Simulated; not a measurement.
# The substitutional impurity Se_C in SiC (F-43m) at charge −1, part 2 of 2

Aim: the structure, spin and electronic states of Se_C in SiC (F-43m) with charge −1. The model is a cell of 54 host atoms with 1 C taken out and 1 Se put in.

Plane-wave PAW DFT, r2SCAN; relaxation and single points of a defect supercell at fixed charge in a uniform background.

So far: The starting structure; Relaxation, r2SCAN.

## Step 3: Levels and charges at this geometry

Level of this step: plane-wave PAW DFT, r2SCAN; single point of a charged defect supercell on the structure relaxed with r2SCAN; PAW set soft_1.

This run also reports how far each state near the gap is spread, and the spin density at the nuclei.

File qm1_M1.point/input.yaml:

```yaml
crystal:
  checkpoint: "../qm1_M1.relax.run"
  host: checkpoint
total_charge: -1
basis:
  ecutwfc: 500
  xc_grid: 2
hamiltonian:
  xc: r2scan
  pseudopotentials: { kind: paw, paw: { folder: soft_1 } }
kpoints:
  mp_grid: { grid: [2, 2, 2], shift: [0.5, 0.5, 0.5] }
magnetization:
  spin_polarized: true
  initial_magnetization: 1
  spin_locking: { lock_magnetization: hard }
scf:
  occupations: { method: fixed }
  max_iter: 60
output:
  forces: true
  eigenvalues: true
  charged_corrections:
    epsilon: 7.06
    static_epsilon: 10.43
    defect_position: [0.416667, 0.416667, 0.416667]
  eigenstates: { localisation: true }
  populations: true
  efg: {}
  band_densities: [{ bands: [v1, v1] }, { bands: [c1, c1] }]
  write_density: true
  write_potential: true
  volumetric_format: npy
  elf: true
checkpoint:
  read: "../qm1_M1.relax.run"
  write: "../qm1_M1.point.run"
  compress: false
  write_wavefunctions: false
  write_every: 100000
```

Launch:

```sh
$ dft run input.yaml --threads 4 --pin off --max-ram 7536MiB --backend cpu --events-out ev --progress --plain --runs-dir out
```

Numbers of over 12 decimals in the logs are rounded to 6 here.

Log:

```text
[...]
crystal.checkpoint: the structure is that of <dir>, a `relax` run, at its step 14: its result, under r2scan at a charge of -1 e; 54 atoms read, 0 with a starting moment; crystal.structure_sha256 for this input is
[...]
Crystal: 54 atoms, lattice volume = 558.142 Å³
Basis set: ecut = 500 eV, 14163 PW (Γ), exchange–correlation on 144×144×144 points (8 copies of the dense FFT grid, shifted against one another)
Bands: 169, of which v1, the nominal top of the filled ones, is band 115 counted from 1 (114 counted from 0)
Symmetry: 1 space group operations
[...]
k-points: 4 of 8 (time reversal used)
[...]
Stability of the state it starts from, as read at its close in the collinear treatment: not read, because the mixer in use, unlike msr1, does not test its closes by its own steps (another_mixer); its run was given moments
Starting moments: Σ|m| = 1 μB on 54 of 54 sites; this step starts from the density that it was given
[...]
SCF iter   1: F=—  HF=-29275.197628 eV  |F-HF|=—  |Δ(HF+E_count)|=         —  Δρ=1.12e-6 (↑1.09e-6 ↓1.12e-6)  dr2=2.08e-8  dr2_τ=6.80e-11  dr2_m=6.97e-12  M=1.000 μB ∫|m|=1.076 μB  β_m=1.20  ethr=2.87e-11  ⟨swp⟩=3.0  Hψ=3178  notcnv=0
[...]
SCF iter   2: F=-29275.197628 eV  HF=-29275.197628 eV  |F-HF|=3.03e-9  |Δ(HF+E_count)|=   2.33e-9  Δρ=8.24e-7 (↑8.24e-7 ↓8.21e-7)  dr2=1.16e-8  dr2_τ=3.97e-11  dr2_m=4.91e-13  M=1.000 μB ∫|m|=1.076 μB  ethr=9.06e-12  ⟨swp⟩=7.0  Hψ=6313  notcnv=0
SCF 1 converged in 2 iterations: F = -29275.197628 eV  dr2 = 1.16e-8
[...]
this state was not tested for a lower state beside it, because the mixer in use, unlike msr1, does not test its closes by its own steps (another_mixer; see scf.mixing.algorithm and scf.lower_state_search)
SCF converged after 2 iterations
Magnetization: 1.0000 μB (115.0000 up, 114.0000 down)
Absolute magnetization: 1.0778 μB (∫|ρ↑−ρ↓|, with the PAW one-centre terms)
[...]
Per-site moments (μB) at R_I (Å): [(0.00137898, 0.776847), (3.4776071075984305e-7, 0.776847), (0.00574978, 0.769865), [... 51 left out ...]
Free energy (F): -29275.197628 eV
[...]
Internal energy: -29275.197628 eV  (E = F + TS)
E sigma→0 (E₀):  -29275.197628 eV
Fermi energy:    12.363540 (↑ 12.363540, ↓ 11.952275) eV
[...]
--- Forces (eV/Å), atoms counted from 1 ---
  atom   1  Si    -0.00473567    -0.00081266    -0.00211901
  atom   2  C      0.00138240    -0.00026968     0.00275426
  [... 9 atoms left out ...]
  atom  12  C      0.00271640     0.00589955    -0.00081012
  [... 3 atoms left out ...]
  atom  16  C      0.00394024     0.00056806    -0.00034945
  [... 10 atoms left out ...]
  atom  27  Si     0.00039450     0.00296286    -0.00456820
  atom  28  Se     0.00787310     0.00067916    -0.00086472
  atom  29  Si    -0.00056374     0.00350786     0.00171571
  [... 2 atoms left out ...]
  atom  32  C     -0.00032366    -0.00411135     0.00575567
  atom  33  Si     0.00273426     0.01146075    -0.00435221
  atom  34  C     -0.00048042     0.00165813    -0.00278151
  [... 9 atoms left out ...]
  atom  44  C     -0.00489351     0.00193121     0.00648879
  atom  45  Si     0.00425844     0.00616263    -0.00482163
  [... 9 atoms left out ...]
  max |Σ_I F_I| component: 4.17e-3 eV/Å
--- PAW observables at the nuclei: V_zz in 10²¹ V/m², potentials from the cell's mean, atoms counted from 1 ---
  [... 22 lines on atoms farther from the defect left out ...]
  atom  12  C  V_zz =    +0.554217   η = 0.7532   by run symmetry: allowed
            electrostatic potential = -418.935135 V   contact ρ = 865.734854 e/Å³   contact ρ_s (e/Å³): all electrons +0.132250, valence +0.128783
  [... 6 lines on atoms farther from the defect left out ...]
  atom  16  C  V_zz =    +0.555498   η = 0.7582   by run symmetry: allowed
[...]
atom  27  Si V_zz =    +4.315686   η = 0.0485   by run symmetry: allowed
[...]
atom  28  Se V_zz =    -4.937637   η = 0.3834   by run symmetry: allowed
[...]
atom  29  Si V_zz =    +6.215887   η = 0.0617   by run symmetry: allowed
[...]
atom  32  C  V_zz =    +0.571678   η = 0.7475   by run symmetry: allowed
[...]
atom  33  Si V_zz =    +6.222634   η = 0.0603   by run symmetry: allowed
[...]
atom  34  C  V_zz =    +0.566619   η = 0.6920   by run symmetry: allowed
[...]
atom  44  C  V_zz =    +0.655225   η = 0.7325   by run symmetry: allowed
[...]
atom  45  Si V_zz =    +5.810508   η = 0.0728   by run symmetry: allowed
[...]
--- Charged-cell corrections in eV (Makov–Payne, q = -1.000 e, ε = 7.060 of the electrons, 10.430 with the ions) ---
[...]
E_corr1          = +0.357746  (monopole, q²α_M/2εL)
  F Makov-Payne    = n/a  (the rows are of the electrons' constant alone; dft place-levels tells what screens the charge)
[...]
--- Band table (eV; the first three rows and the last of 8) ---
[...]
[... further k-points left out ...]
--- Löwdin populations: 54 sites ---
  site symbol       q [e]    m [muB]
     0     Si      2.9732     0.0071
     1      C      4.9907     0.0007
  [... 9 atoms left out ...]
    11      C      4.9939     0.0128
  [... 3 atoms left out ...]
    15      C      4.9940     0.0129
  [... 10 atoms left out ...]
    26     Si      3.1430     0.1650
    27     Se     15.9343     0.0340
    28     Si      3.0641     0.0038
  [... 2 atoms left out ...]
    31      C      4.9904     0.0037
    32     Si      3.0638     0.0038
    33      C      4.9960     0.0121
  [... 9 atoms left out ...]
    43      C      4.9931     0.0125
    44     Si      3.0918     0.0694
  [... 9 atoms left out ...]
  spilling = 0.011437 (of n_electrons = 229.000000)
--- Band densities, each state counted as filled ---
  window                                       electrons  max residual (eV)  cut levels
  bands: [v1, v1]                    1.000000 + 1.000000             2.6e-5           0
  bands: [c1, c1]                    1.000000 + 1.000000             3.2e-5           0
```

It took 58 s on 4 threads of Arm Neoverse V1, shared host; peak memory 2.8 GiB; 3.7 min of CPU time.

States next to the filling edge at the first k-point, on the run's own zero (eigenstates.tsv). The participation number counts the atoms that a state is spread over, of 54; bands count from 0.

```
spin  band  energy (eV)  occupation  participation  largest share on  share
down   108        8.926        1.00           33.2              Se28   0.07
down   109        9.030        1.00           41.0               C24   0.04
down   110        9.049        1.00           38.6              Se28   0.05
down   111        9.546        1.00           40.4               C30   0.04
down   112        9.558        1.00           39.8              Se28   0.04
down   113       11.952        1.00           36.1              Si27   0.09
down   114       12.368        0.00           42.7              Si45   0.06
down   115       12.416        0.00           44.2              Si19   0.05
down   116       12.970        0.00           42.0              Si27   0.05
down   117       13.149        0.00           43.6              Si45   0.05
down   118       13.175        0.00           43.8              Si33   0.05
  up   109        9.016        1.00           40.8               C24   0.04
  up   110        9.031        1.00           38.5              Se28   0.05
  up   111        9.529        1.00           40.5               C30   0.03
  up   112        9.538        1.00           39.9              Se28   0.04
  up   113       11.421        1.00           22.8              Si27   0.15
  up   114       12.118        1.00           30.6              Si45   0.10
  up   115       12.379        0.00           44.0              Si19   0.05
  up   116       12.680        0.00           40.1              Si29   0.05
  up   117       13.061        0.00           45.4              Si45   0.04
  up   118       13.143        0.00           43.9              Si33   0.04
  up   119       13.207        0.00           44.3              Si29   0.04
```

Under r2SCAN at the first k-point of a 2×2×2 shifted mesh, the highest filled state is spin up, spread over 31 of 54 atoms, and the lowest empty one, 0.25 eV above it, is spin down, spread over 43 of 54 atoms.

Valence electrons by atom (Löwdin), nearest atoms first, with the excess over far atoms of the same element, which can also hold differences between inequivalent host sites (the log counts sites from 0):

```
atom  distance from the centre (Å)  electrons  excess
Se28                          0.07     15.934       -
Si33                          2.19      3.064   0.089
Si29                          2.21      3.064   0.089
Si45                          2.28      3.092   0.117
Si27                          2.39      3.143   0.168
 C32                          3.10      4.990   0.002
 C16                          3.11      4.994   0.006
 C12                          3.11      4.994   0.006
```

The atoms' spheres hold 0.28 of the 1 μB, none over 0.04 μB.

Contact couplings A = (2/3) μ0 ge μB gN μN ρs / (2S h), for each element's most abundant magnetic isotope:

```
atom  isotope  distance from the centre (Å)  contact spin density (e/Å³)  A (MHz)
Se28     77Se                          0.07                        0.781     99.1
 C10      13C                          3.12                        0.199     33.1
 C26      13C                          3.12                        0.193     32.2
 C22      13C                          3.13                        0.193     32.1
Si27     29Si                          2.39                        0.237    -31.2
  C8      13C                          5.33                        0.162     27.0
  C4      13C                          5.32                        0.161     26.9
 C20      13C                          5.32                        0.161     26.8
 C16      13C                          3.11                        0.132     22.0
 C12      13C                          3.11                        0.132     22.0
```

Spin density in the ac plane at fractional y = 0.417, through the centre, with atoms of C and Se within 0.45 Å of it.

Values in units of 1e-2 e/Å³, 13 rows by 16 columns, each cell a mean:
```
 0.5  0.2 -0.1  0.1  0.4  0.4  0.3  0.0  0.1  0.3  0.3  0.2  0.0  0.1  0.1  0.2
 0.2  0.1  0.0  0.0  0.1  0.3  0.1  0.0  0.0  0.0  0.0  0.0  0.0  0.0  0.0  0.0
 0.4  0.6  0.2  0.0  0.1  0.4  0.8  0.2  0.0  0.0  0.1  0.1  0.0  0.0  0.0  0.1
 0.1  0.2  0.1  0.0  0.1  0.0  0.1  0.1  0.0  0.1  0.0  0.0  0.1  0.0  0.0  0.0
 0.2  0.1  0.0  0.0  0.1  0.2  0.1  0.1  0.0  0.1  0.2  0.1  0.1  0.1  0.0  0.2
 0.7  0.2  0.0  0.1  0.1  0.1  0.2  0.2  0.1  0.0  0.2  0.3  0.1  0.0  0.0  0.3
 0.4  0.1  0.0  0.1  0.3  0.3  0.2  0.5  0.3  0.1  0.1  0.1  0.0  0.0  0.0  0.0
 0.8  1.5  0.9  0.4  0.2  0.5  0.1  0.3  0.4  0.3  0.4  0.5  0.8  0.6  0.1  0.3
 0.5  0.8  0.7  0.6  0.7  0.2  0.3  0.4  0.1  0.2  0.5  0.3  0.3  0.4  0.2  0.5
 0.5 -0.1  0.0  0.0  0.3  0.7  0.2  0.1  0.1  0.0  0.4  0.2 -0.1  0.1  0.0  0.3
 0.7  0.4  0.1  0.4 -0.1  0.6  0.8  0.0  0.0  0.0  0.2  0.4  0.0  0.1  0.1  0.0
 0.3  1.1  0.4  0.0 -0.1  0.8  2.0  0.1  0.1  0.2  0.1  0.3  0.8  0.2  0.1  0.0
 0.6  0.2  0.3  0.5  0.4  0.6  1.1  0.3  0.5  0.7  0.4  0.2  0.2  0.5  0.3  0.5
```
Columns run along a (9.2 Å), rows up along c (9.2 Å). Atoms in or near the plane, at fractional coordinates: C at (0.08, 0.08), C at (0.08, 0.42), C at (0.08, 0.75), C at (0.42, 0.08), Se at (0.42, 0.41), C at (0.42, 0.75), C at (0.75, 0.08), C at (0.75, 0.42), C at (0.75, 0.75).

Valence density in the ac plane at fractional y = 0.417, through the centre, with atoms of C and Se within 0.45 Å of it. It is the smooth field of the valence electrons, not physical close to the nuclei.

Values in e/Å³, 13 rows by 16 columns, each cell a mean:
```
 0  0  0  0  0  0  0  0  0  0  0  0  0  0  0  0
 1  0  0  0  0  1  1  0  0  0  1  1  0  0  0  0
 1  1  1  0  0  1  2  1  0  0  1  1  1  0  0  0
 1  2  1  1  0  1  1  1  1  0  1  1  2  1  0  0
 0  1  1  0  0  0  0  1  1  0  0  0  1  1  0  0
 1  0  0  0  0  1  0  0  0  0  0  0  0  0  0  0
 1  1  0  0  0  1  4  1  0  0  1  1  1  0  0  0
 1  2  1  0  0  2 25 14  1  0  0  1  2  1  0  0
 1  1  1  1  0  0  2  3  1  0  0  1  1  1  1  0
 0  0  0  0  0  0  0  0  0  0  0  0  0  0  0  0
 1  1  0  0  0  1  1  0  0  0  0  1  1  0  0  0
 1  2  1  0  0  1  2  1  0  0  1  1  1  1  0  0
 1  1  1  1  0  1  1  1  1  0  0  1  1  1  1  0
```
Columns run along a (9.2 Å), rows up along c (9.2 Å). Atoms in or near the plane, at fractional coordinates: C at (0.08, 0.08), C at (0.08, 0.42), C at (0.08, 0.75), C at (0.42, 0.08), Se at (0.42, 0.41), C at (0.42, 0.75), C at (0.75, 0.08), C at (0.75, 0.42), C at (0.75, 0.75).

Electrostatic potential energy in the ac plane at fractional y = 0.417, through the centre, with atoms of C and Se within 0.45 Å of it. With pseudopotentials it is smooth inside the atoms' cores, unlike the true potential.

Values in eV, 13 rows by 16 columns, each cell a mean:
```
-11   6  10   8  -8 -14   3  10  10  -2 -18  -5   8  10   5 -15
  1   7  12  12   9   3   5  11  13  11   4   2   9  13  12   7
-19 -26   3   9   8  -4 -30  -8  11  11   5 -25 -17   9  11   9
 -6 -33 -16   2  -7  -2 -24 -29   2  -1   0 -16 -36  -6   2  -2
 -9   5   7   7  -6  -6   6   6   7  -7 -19  -3   4   7   0 -19
 -3   7  12  12   8   3   6  11  12   8  -2  -1   9  13  11   1
-11  -9  10  12   7  -6  -3   1  11  12   7 -13  -4  11  13  10
-16 -42 -11  10   8  -4  10   5   0   9   7 -24 -40  -4   7   6
 -4  -4  -1   3   0   3  -2  -3  -4   4  -3  -2  -7   1   0 -15
 -9   6  10   5  -5   0   8   8   8   9  -1  -8   4  11   8  -7
  0   3  11  11   8   3   3  11  13  12   9   0   5  11  12  10
-18 -37  -5   9   8  -3 -36 -18   8   9   6 -29 -31   3   9   8
 -3 -21 -14   2 -10  -4 -14 -25   0  -5  -7  -7 -26  -6  -1 -10
```
Columns run along a (9.2 Å; values clipped at the 3rd and 97th percentile), rows up along c (9.2 Å). Atoms in or near the plane, at fractional coordinates: C at (0.08, 0.08), C at (0.08, 0.42), C at (0.08, 0.75), C at (0.42, 0.08), Se at (0.42, 0.41), C at (0.42, 0.75), C at (0.75, 0.08), C at (0.75, 0.42), C at (0.75, 0.75).

From the caveats of place-levels on the r2SCAN run of this state at a 2×2×2 shifted mesh, each cut to its opening words:

- charge −1 (1 μB): it parts from the run at its places by a charge that spreads by about 2.3 Å along one vector (1.3 Å or more is wide), by its potential at epsilon 7.06, taken [...]
- charge −1 (1 μB): a band-filling correction moves a carrier to the host's band edge, which changes its energy by -0.983 eV
- charge −1 (1 μB): flagged: stability check not made

## Step 4: What came out

```
charge                                                                 : −1
total moment                                                           : 1.00 μB, locked in the input
energy gained in the first finished relaxation of this state as set up : 10.99 eV, from the randomly displaced start
largest displacement from the ideal sites                              : 0.51 Å
neighbours of Se28                                                     : Si 2.23, Si 2.24, Si 2.27, Si 2.34, C 3.06, C 3.06, C 3.09, C 3.09, C 3.09, C 3.11, C 3.11 Å
move of Se28 off its site                                              : 0.06 Å
highest filled state at the first k-point                              : spin up, spread over 31 of 54 atoms
lowest empty state at the first k-point                                : 0.25 eV above it, spin down, spread over 43 of 54 atoms
```

**Reading.** At charge −1 the cell relaxes by 10.99 eV from its start (a figure that depends in part on that start) in its first finished relaxation; after the last one (r2SCAN) atoms stand up to 0.51 Å from the ideal sites; at the first k-point the highest filled state is spread over 31 of 54 atoms and the lowest empty one lies 0.25 eV above it. place-levels (r2SCAN) holds charge −1 at 1 μB, and puts (0/−1) at 1.87 eV (with band filling) above the valence top, with a gap of 1.71 eV. The energy fell by 10.989 eV from the randomly displaced start; against the sites as typed, Si27 ends farthest off, by 0.51 Å, once the mean shift is taken out. Against a neutral run at the same places, place-levels reads the difference in charge as wide (2.30 Å where it is widest against the cell, wide from 1.31 Å); the carrier so read can be that of either run. Under r2SCAN at a 2×2×2 shifted mesh, the place-levels run that reads this state adds a band-filling term of -0.98 eV, which it does where it finds carriers beyond a band edge of the host. Under r2SCAN the spin or a carrier reads as spread out; as far as it is, those hyperfine couplings shrink as the cell grows and aren't those of a centre alone. Keep in mind: r2SCAN makes the gap too small and tends to spread out bound carriers.

[Logs are printed without paths, hosts, clocks, repeated set-up lines and the standing remarks that a program may print on its own settings, such as how far it seeks lower states.]

[Hosts, paths, dates, database ids (printed as entryN), source tags and the programs' standing remarks are cut or masked in the printed files.]

[A defect's name tells the site on which it was built; relaxed atoms can leave that site.]

[For some hosts the program warned that the k-mesh of the response run may be too coarse for force constants and the static dielectric constant; such warnings are not shown here.]
